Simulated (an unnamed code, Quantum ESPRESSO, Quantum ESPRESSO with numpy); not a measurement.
# CaS (Oldhamite): band edges in two programs, part 3 of 4

Aim: do two plane-wave programs agree on the gap, masses and deformation potentials of CaS (Oldhamite)?

Quantum ESPRESSO 7.5 and the unnamed code; DFT PBE, scalar-relativistic, plane waves, GBRV ultrasoft pseudopotentials (the session's first sound run).

So far, hole density-of-states mass at 300 K (m_e): step 5 (transport from the interpolated bands, Quantum ESPRESSO) 1.69. Also gap on the ground-state mesh (eV): step 2 (ground state, Quantum ESPRESSO) 2.35.

The database entry behind the starting cell differs from later determinations by our own check (0.1 to 0.3 % short, probably kX units), so it need not match the best structure at ambient conditions.

### Step 6. Deformation potentials, Quantum ESPRESSO

Levels of different cells share no zero. Differences between bands need none; single edges are taken against the potential at the nuclei and a deep semicore band.

Numbers from this step:

```
bulk modulus                            : 60.3 GPa
conduction volume potential             : 5.813 eV, from the deepest semicore band
valence volume potential                : 3.555 eV, from the deepest semicore band
C11                                     : 131.3 GPa
C12                                     : 24.7 GPa
C44                                     : 33.8 GPa
shear deformation potential b           : -0.249 eV (Bir-Pikus, valence band at Γ)
shear deformation potential d           : -2.968 eV (Bir-Pikus, valence band at Γ)
Ξu of the X valleys                     : 0.546 eV, Herring-Vogt Xi_u of that conduction valley
effective acoustic potentials           : 5.83, 5.01 eV, electrons and holes, as the scattering model takes them: the volume part, with a shear part where a uniaxial potential or b and d were obtained; below cubic symmetry the r.m.s. over the strain directions that were run, each counted once
volume deformation potential of the gap : 2.259 eV, dE_gap/dlnV
pressure coefficient of the gap         : -37.4 meV/GPa
```

Central differences at +-0.01; hydro per unit volume strain; trig: xy = yz = xz; mean over a degenerate set; potential at the nuclei: smooth potential under a Gaussian of 0.2 Å, mean over atoms; neither reference gives absolute potentials. Deformation, by row:

```csv
strain,band,point,kx (Å⁻¹),ky (Å⁻¹),kz (Å⁻¹),"dE/d(strain), from the electrostatic potential at the nuclei (eV)",the same from the deepest semicore band (eV),lowest branch less the mean (eV),highest branch less the mean (eV)
hydro,conduction,X,-1.105,0,0,4.359,5.813,-,-
hydro,valence,Γ,0,0,0,2.1,3.555,0,0
zz,conduction,X,-1.105,0,0,4.177,5.634,-,-
zz,conduction,X,0,0,-1.105,4.724,6.18,-,-
zz,valence,Γ,0,0,0,2.099,3.556,-0.499,0.249
trig,conduction,X,-1.105,0,0,-0.019,-0.015,-,-
trig,valence,Γ,0,0,0,0.004,0.008,-10.28,5.14
```

One per cent more volume, by uniform scaling, moves the gap of 2.35 eV by +23 meV.

### Step 7. Zone-centre phonons and dielectric response, Quantum ESPRESSO

Polar scattering is set by the two dielectric constants and the longitudinal optical modes, which linear response at the zone centre gives.

This step: DFT PBE, scalar-relativistic, plane waves, GBRV ultrasoft pseudopotentials (Quantum ESPRESSO 7.5).

ph.in

```
phonons
&INPUTPH
  prefix = 'x'
  outdir = './tmp'
  fildyn = 'g.dyn'
  tr2_ph = 1.0d-16
  epsil  = .true.
/
0.000000000 0.000000000 0.000000000
```

scf.in

```
&CONTROL
  calculation = 'scf'
  prefix      = 'x'
  outdir      = './tmp'
  pseudo_dir  = './pseudo'
  tprnfor     = .true.
  tstress     = .true.
/
&SYSTEM
  ibrav       = 0
  nat         = 2
  ntyp        = 2
  ecutwfc     = 40.0
  ecutrho     = 240.0
  occupations = 'fixed'
  nbnd        = 10
/
&ELECTRONS
  conv_thr         = 1.0d-12
  mixing_beta      = 0.7
  electron_maxstep = 100
/
ATOMIC_SPECIES
 Ca     40.0780  Ca.upf
 S      32.0600  S.upf
CELL_PARAMETERS angstrom
     0.000000000    2.843000000    2.843000000
     2.843000000    0.000000000    2.843000000
     2.843000000    2.843000000    0.000000000
ATOMIC_POSITIONS crystal
 Ca     0.000000000   0.000000000   0.000000000
 S      0.500000000   0.500000000   0.500000000
K_POINTS automatic
 8 8 8 0 0 0
```

On the command line:

```sh
OMP_NUM_THREADS=1 mpirun -n 4 ph.x -nk 4 -in ph.in > ph.out
```

Output:

```text
[banner, memory and clock lines left out]
Program PHONON v.7.5

     ./tmp/x.save/

     IMPORTANT: XC functional enforced from input :
     Exchange-correlation= PBE
                           (   1   4   3   4   0   0   0)
     Any further DFT definition will be discarded
     Please, verify this is what you really want

     G-vector sticks info

     Check: negative core charge=   -0.000001
     Reading collected, re-writing distributed wavefunctions in ./tmp/

     Number and degeneracy of irreps per q-point
       N         xq(1)         xq(2)         xq(3)   N irreps
       1   0.000000000   0.000000000   0.000000000       2
        3   3

     Calculation of q =    0.0000000   0.0000000   0.0000000

     phonons

     bravais-lattice index     =            0
     lattice parameter (alat)  =       7.5979  a.u.
     unit-cell volume          =     310.1396 (a.u.)^3
     number of atoms/cell      =            2
     number of atomic types    =            2
     kinetic-energy cut-off    =      40.0000  Ry
     charge density cut-off    =     240.0000  Ry
     convergence threshold     =      1.0E-16
     beta                      =       0.7000
     number of iterations used =            4
     Exchange-correlation= PBE
                           (   1   4   3   4   0   0   0)

     celldm(1)=    7.59785  celldm(2)=    0.00000  celldm(3)=    0.00000
     celldm(4)=    0.00000  celldm(5)=    0.00000  celldm(6)=    0.00000

     crystal axes: (cart. coord. in units of alat)
               a(1) = (  0.0000  0.7071  0.7071 )
               a(2) = (  0.7071  0.0000  0.7071 )
               a(3) = (  0.7071  0.7071  0.0000 )

     reciprocal axes: (cart. coord. in units 2 pi/alat)
               b(1) = ( -0.7071  0.7071  0.7071 )
               b(2) = (  0.7071 -0.7071  0.7071 )
               b(3) = (  0.7071  0.7071 -0.7071 )

     Atoms inside the unit cell:

     Cartesian axes

     site n.  atom      mass           positions (alat units)
        1  Ca     40.0780   tau(    1) = (    0.00000    0.00000    0.00000  )
        2  S      32.0600   tau(    2) = (    0.70711    0.70711    0.70711  )

     Computing dynamical matrix for
                    q = (   0.0000000   0.0000000   0.0000000 )

     49 Sym.Ops. (with q -> -q+G )

     G cutoff =  350.9401  (  19579 G-vectors)     FFT grid: ( 40, 40, 40)
     G cutoff =  233.9600  (  10657 G-vectors)  smooth grid: ( 32, 32, 32)
     number of k points=    29
                       cart. coord. in units 2pi/alat
        k(    1) = (   0.0000000   0.0000000   0.0000000), wk =   0.0039062
        k(    2) = (   0.0883883   0.0883883  -0.0883883), wk =   0.0312500
        k(    3) = (   0.1767767   0.1767767  -0.1767767), wk =   0.0312500
        k(    4) = (   0.2651650   0.2651650  -0.2651650), wk =   0.0312500
        k(    5) = (  -0.3535534  -0.3535534   0.3535534), wk =   0.0156250
        k(    6) = (   0.1767767   0.0000000   0.0000000), wk =   0.0234375
        k(    7) = (   0.2651650   0.0883883  -0.0883883), wk =   0.0937500
        k(    8) = (   0.3535534   0.1767767  -0.1767767), wk =   0.0937500
        k(    9) = (  -0.2651650  -0.4419417   0.4419417), wk =   0.0937500
        k(   10) = (  -0.1767767  -0.3535534   0.3535534), wk =   0.0937500
        k(   11) = (  -0.0883883  -0.2651650   0.2651650), wk =   0.0937500
        k(   12) = (   0.0000000  -0.1767767   0.1767767), wk =   0.0468750
        k(   13) = (   0.3535534   0.0000000   0.0000000), wk =   0.0234375
        k(   14) = (   0.4419417   0.0883883  -0.0883883), wk =   0.0937500
        k(   15) = (  -0.1767767  -0.5303301   0.5303301), wk =   0.0937500
        k(   16) = (  -0.0883883  -0.4419417   0.4419417), wk =   0.0937500
[...]
k(   22) = (   0.3535534   0.1767767   0.0000000), wk =   0.0937500
        k(   23) = (  -0.2651650  -0.4419417   0.6187184), wk =   0.1875000
        k(   24) = (  -0.1767767  -0.3535534   0.5303301), wk =   0.0937500
        k(   25) = (  -0.1767767  -0.5303301   0.7071068), wk =   0.0937500
        k(   26) = (  -0.0883883  -0.4419417   0.6187184), wk =   0.1875000
        k(   27) = (   0.0000000  -0.3535534   0.5303301), wk =   0.0937500
        k(   28) = (  -0.7071068   0.1767767  -0.0000000), wk =   0.0468750
        k(   29) = (  -0.7071068   0.3535534   0.0000000), wk =   0.0234375

     PseudoPot. # 1 for Ca read from file:
     ./pseudo/Ca.upf
     Pseudo is Ultrasoft + core correction, Zval = 10.0
     Using radial grid of  845 points,  6 beta functions with:
                l(1) =   0
                l(2) =   0
                l(3) =   1
                l(4) =   1
                l(5) =   2
                l(6) =   2
     Q(r) pseudized with  8 coefficients,  rinner =    1.500   1.500   1.500
                                                       1.500   1.500

     PseudoPot. # 2 for S  read from file:
     ./pseudo/S.upf
     Pseudo is Ultrasoft + core correction, Zval =  6.0
     Using radial grid of  907 points,  6 beta functions with:
                l(1) =   0
                l(2) =   0
                l(3) =   1
                l(4) =   1
                l(5) =   2
                l(6) =   2
     Q(r) pseudized with  8 coefficients,  rinner =    1.300   1.300   1.300
                                                       1.300   1.300

     Mode symmetry, O_h (m-3m)  point group:

     Electric field:
     Dielectric constant
     Born effective charges as d Force / d E

     Atomic displacements:
     There are    2 irreducible representations

     Representation     1      3 modes -  To be done

     Representation     2      3 modes -  To be done

     Alpha used in Ewald sum =   2.4000

     Electric Fields Calculation

      thresh= 1.000E-02 alpha_mix =  0.700 |ddv_scf|^2 =  2.308E-07

      thresh= 4.804E-05 alpha_mix =  0.700 |ddv_scf|^2 =  3.103E-08

      thresh= 1.762E-05 alpha_mix =  0.700 |ddv_scf|^2 =  1.080E-09

      thresh= 3.287E-06 alpha_mix =  0.700 |ddv_scf|^2 =  7.200E-11

      thresh= 8.485E-07 alpha_mix =  0.700 |ddv_scf|^2 =  3.627E-13

      thresh= 6.022E-08 alpha_mix =  0.700 |ddv_scf|^2 =  2.197E-15

      thresh= 4.687E-09 alpha_mix =  0.700 |ddv_scf|^2 =  1.294E-16

      thresh= 1.137E-09 alpha_mix =  0.700 |ddv_scf|^2 =  1.204E-18

     End of electric fields calculation

          Dielectric constant in cartesian axis

          (       5.025649376       0.000000000       0.000000000 )
          (       0.000000000       5.025649376       0.000000000 )
          (       0.000000000      -0.000000000       5.025649376 )

          Effective charges (d Force / dE) in cartesian axis without acoustic sum rule applied (asr)

           atom    1  Ca    Mean Z*:        2.36284
      Ex  (        2.36284       -0.00000       -0.00000 )
      Ey  (       -0.00000        2.36284       -0.00000 )
      Ez  (       -0.00000       -0.00000        2.36284 )
           atom    2  S     Mean Z*:       -2.36500
      Ex  (       -2.36500        0.00000        0.00000 )
      Ey  (        0.00000       -2.36500       -0.00000 )
      Ez  (        0.00000        0.00000       -2.36500 )

          Effective charges Sum: Mean:       -0.00216
             -0.00216       -0.00000        0.00000
             -0.00000       -0.00216       -0.00000
              0.00000       -0.00000       -0.00216

          Effective charges (d Force / dE) in cartesian axis with asr applied:
           atom    1  Ca    Mean Z*:        2.36392
      E*x (        2.36392       -0.00000       -0.00000 )
      E*y (       -0.00000        2.36392       -0.00000 )
      E*z (       -0.00000       -0.00000        2.36392 )
           atom    2  S     Mean Z*:       -2.36392
      E*x (       -2.36392        0.00000        0.00000 )
      E*y (        0.00000       -2.36392        0.00000 )
      E*z (        0.00000        0.00000       -2.36392 )

     Representation #   1 modes #   1   2   3

     Self-consistent Calculation

      thresh= 1.000E-02 alpha_mix =  0.700 |ddv_scf|^2 =  1.876E-07

      thresh= 4.332E-05 alpha_mix =  0.700 |ddv_scf|^2 =  2.759E-08

      thresh= 1.661E-05 alpha_mix =  0.700 |ddv_scf|^2 =  3.603E-10

      thresh= 1.898E-06 alpha_mix =  0.700 |ddv_scf|^2 =  1.809E-11

      thresh= 4.253E-07 alpha_mix =  0.700 |ddv_scf|^2 =  1.523E-13

      thresh= 3.902E-08 alpha_mix =  0.700 |ddv_scf|^2 =  7.611E-16

      thresh= 2.759E-09 alpha_mix =  0.700 |ddv_scf|^2 =  6.212E-17

     End of self-consistent calculation

     Convergence has been achieved

     Representation #   2 modes #   4   5   6

     Self-consistent Calculation

      thresh= 1.000E-02 alpha_mix =  0.700 |ddv_scf|^2 =  1.172E-06

      thresh= 1.083E-04 alpha_mix =  0.700 |ddv_scf|^2 =  1.717E-07

      thresh= 4.144E-05 alpha_mix =  0.700 |ddv_scf|^2 =  1.152E-09

      thresh= 3.395E-06 alpha_mix =  0.700 |ddv_scf|^2 =  6.506E-11

      thresh= 8.066E-07 alpha_mix =  0.700 |ddv_scf|^2 =  8.852E-13

      thresh= 9.409E-08 alpha_mix =  0.700 |ddv_scf|^2 =  4.124E-15

      thresh= 6.422E-09 alpha_mix =  0.700 |ddv_scf|^2 =  3.254E-16

      thresh= 1.804E-09 alpha_mix =  0.700 |ddv_scf|^2 =  5.921E-19

     End of self-consistent calculation

     Convergence has been achieved

     Number of q in the star =    1
     List of q in the star:
          1   0.000000000   0.000000000   0.000000000

          Dielectric constant in cartesian axis

          (       5.025649376       0.000000000       0.000000000 )
          (       0.000000000       5.025649376       0.000000000 )
          (       0.000000000      -0.000000000       5.025649376 )

          Effective charges (d Force / dE) in cartesian axis without acoustic sum rule applied (asr)

           atom    1  Ca    Mean Z*:        2.36284
      Ex  (        2.36284       -0.00000       -0.00000 )
      Ey  (       -0.00000        2.36284       -0.00000 )
      Ez  (       -0.00000       -0.00000        2.36284 )
           atom    2  S     Mean Z*:       -2.36500
      Ex  (       -2.36500        0.00000        0.00000 )
      Ey  (        0.00000       -2.36500       -0.00000 )
      Ez  (        0.00000        0.00000       -2.36500 )

          Effective charges Sum: Mean:       -0.00216
             -0.00216       -0.00000        0.00000
             -0.00000       -0.00216       -0.00000
              0.00000       -0.00000       -0.00216

          Effective charges (d Force / dE) in cartesian axis with asr applied:
           atom    1  Ca    Mean Z*:        2.36392
      E*x (        2.36392       -0.00000       -0.00000 )
      E*y (       -0.00000        2.36392       -0.00000 )
      E*z (       -0.00000       -0.00000        2.36392 )
           atom    2  S     Mean Z*:       -2.36392
      E*x (       -2.36392        0.00000        0.00000 )
      E*y (        0.00000       -2.36392        0.00000 )
      E*z (        0.00000        0.00000       -2.36392 )

     Diagonalizing the dynamical matrix

     q = (    0.000000000   0.000000000   0.000000000 )

 **************************************************************************
     freq (    1) =      -0.202240 [THz] =      -6.745993 [cm-1]
     freq (    2) =      -0.202240 [THz] =      -6.745993 [cm-1]
     freq (    3) =      -0.202240 [THz] =      -6.745993 [cm-1]
     freq (    4) =       6.629058 [THz] =     221.121586 [cm-1]
     freq (    5) =       6.629058 [THz] =     221.121586 [cm-1]
     freq (    6) =       6.629058 [THz] =     221.121586 [cm-1]
 **************************************************************************

     Mode symmetry, O_h (m-3m)  point group:

     freq (   1-   3) =         -6.7  [cm-1]   --> T_1u G_15  G_4- I
     freq (   4-   6) =        221.1  [cm-1]   --> T_1u G_15  G_4- I
```

Numbers from this step:

```
Γ frequencies : -6.75, -6.75, -6.75, 221.1, 221.1, 221.1 cm⁻¹ (negative: imaginary), no sum rule, no LO-TO term
Γ symmetry    : T_1u G_15 G_4- I, T_1u G_15 G_4- I, T_1u G_15 G_4- I, T_1u G_15 G_4- I, T_1u G_15 G_4- I, T_1u G_15 G_4- I
```

ε∞:

```
5.03 0.00 0.00
0.00 5.03 0.00
0.00 0.00 5.03
```

Born charge (rows field, columns displacement), before the sum rule (e), principal values of the symmetric part by kind of site:

```csv
atom,atoms with these values,low,middle,high,mean
Ca1,1,2.36,2.36,2.36,2.36
S2,1,-2.37,-2.37,-2.37,-2.37
```

In full for S2:

```
-2.37  0.00  0.00
 0.00 -2.37  0.00
 0.00  0.00 -2.37
```

Normalised displacements of the dynamical-matrix file; no sum rule. The modes at Γ (shares of kinetic energy by element, %) (negative means imaginary):

```csv
mode,frequency (cm⁻¹),symmetry,Ca %,S %
1,-6.7,T_1u G_15 G_4- I,55,45
2,-6.7,T_1u G_15 G_4- I,55,45
3,-6.7,T_1u G_15 G_4- I,55,45
4,221.1,T_1u G_15 G_4- I,45,55
5,221.1,T_1u G_15 G_4- I,45,55
6,221.1,T_1u G_15 G_4- I,45,55
```

Displacements in mode 6 (221.1 cm⁻¹), the largest set to 1:
```
Ca1 -0.76  0.57  0.80
S2   0.95 -0.70 -1.00
```

The ε∞ is isotropic, 5.03. Mean Born charge (rows field, columns displacement), before the sum rule: Ca1 2.36, S2 -2.37 e.

### Step 8. Modes, infrared intensities and the static constant, Quantum ESPRESSO

The dynamical matrix is diagonalised with the sum rule, and the modes' dipoles give the ionic part of the static constant.

dynmat.in

```
&INPUT
  fildyn = 'g.dyn'
  asr    = 'simple'
  fileig = 'dynmat.eig'
  lperm  = .true.
/
```

On the command line:

```sh
dynmat.x -in dynmat.in > dynmat.out
```

Output:

```text
[banner, memory and clock lines left out]
Program DYNMAT v.7.5

     Reading Dynamical Matrix from file g.dyn
     ...Force constants read
     ...epsilon and Z* read
     A direction for q was not specified:TO-LO splitting will be absent

     Polarizability (A^3 units)
     multiply by 0.427007 for Clausius-Mossotti correction
        14.722673    0.000000    0.000000
         0.000000   14.722673   -0.000000
         0.000000    0.000000   14.722673

     IR activities are in (D/A)^2/amu units

# mode   [cm-1]    [THz]      IR
    1     -0.00   -0.0000    0.0000
    2     -0.00   -0.0000    0.0000
    3     -0.00   -0.0000    0.0000
    4    221.27    6.6334    7.2382
    5    221.27    6.6334    7.2382
    6    221.27    6.6334    7.2382

Electronic dielectric permittivity tensor (relative, adimensional)
         5.025649    0.000000    0.000000
         0.000000    5.025649   -0.000000
         0.000000    0.000000    5.025649

 ... with zone-center polar mode contributions
        11.886696    0.000000    0.000000
         0.000000   11.886696    0.000000
         0.000000    0.000000   11.886696
```

Numbers from this step:

```yaml
frequencies: 0, 0, 0, 221.3, 221.3, 221.3 cm⁻¹
```

Unit eigenvectors of the mass-weighted matrix after the sum rule; no LO-TO term. The modes at Γ (shares of kinetic energy by element, %):

```
mode  frequency (cm⁻¹)          symmetry  Ca %  S %
   1               0.0  T_1u G_15 G_4- I    56   44
   2               0.0  T_1u G_15 G_4- I    56   44
   3               0.0  T_1u G_15 G_4- I    56   44
   4             221.3  T_1u G_15 G_4- I    44   56
   5             221.3  T_1u G_15 G_4- I    44   56
   6             221.3  T_1u G_15 G_4- I    44   56
```

Each mode apart, no LO-TO term. Lines of the infrared spectrum (strongest = 100):

| position (cm⁻¹) | lines merged | label | IR intensity, relative |
| --- | --- | --- | --- |
| 221 | 3 | T_1u G_15 G_4- I | 100 |

ε₀ (ions relaxed, fixed cell):

```
11.89  0.00  0.00
 0.00 11.89  0.00
 0.00  0.00 11.89
```

The highest mode in this list at Γ, 221.3 cm⁻¹, has its largest share on S (56 % of the kinetic energy). The strongest infrared line lies at 221 cm⁻¹ (T_1u G_15 G_4- I).

[end of part 3 of 4]

[Launcher and loader lines and one remark on files are left out of these logs.]

[Logs are printed without paths, hosts, clocks, repeated set-up lines and the standing remarks that a program may print on its own settings, such as how far it seeks lower states.]

[Hosts, paths, dates, database ids (printed as entryN), source tags and the programs' standing remarks are cut or masked in the printed files.]
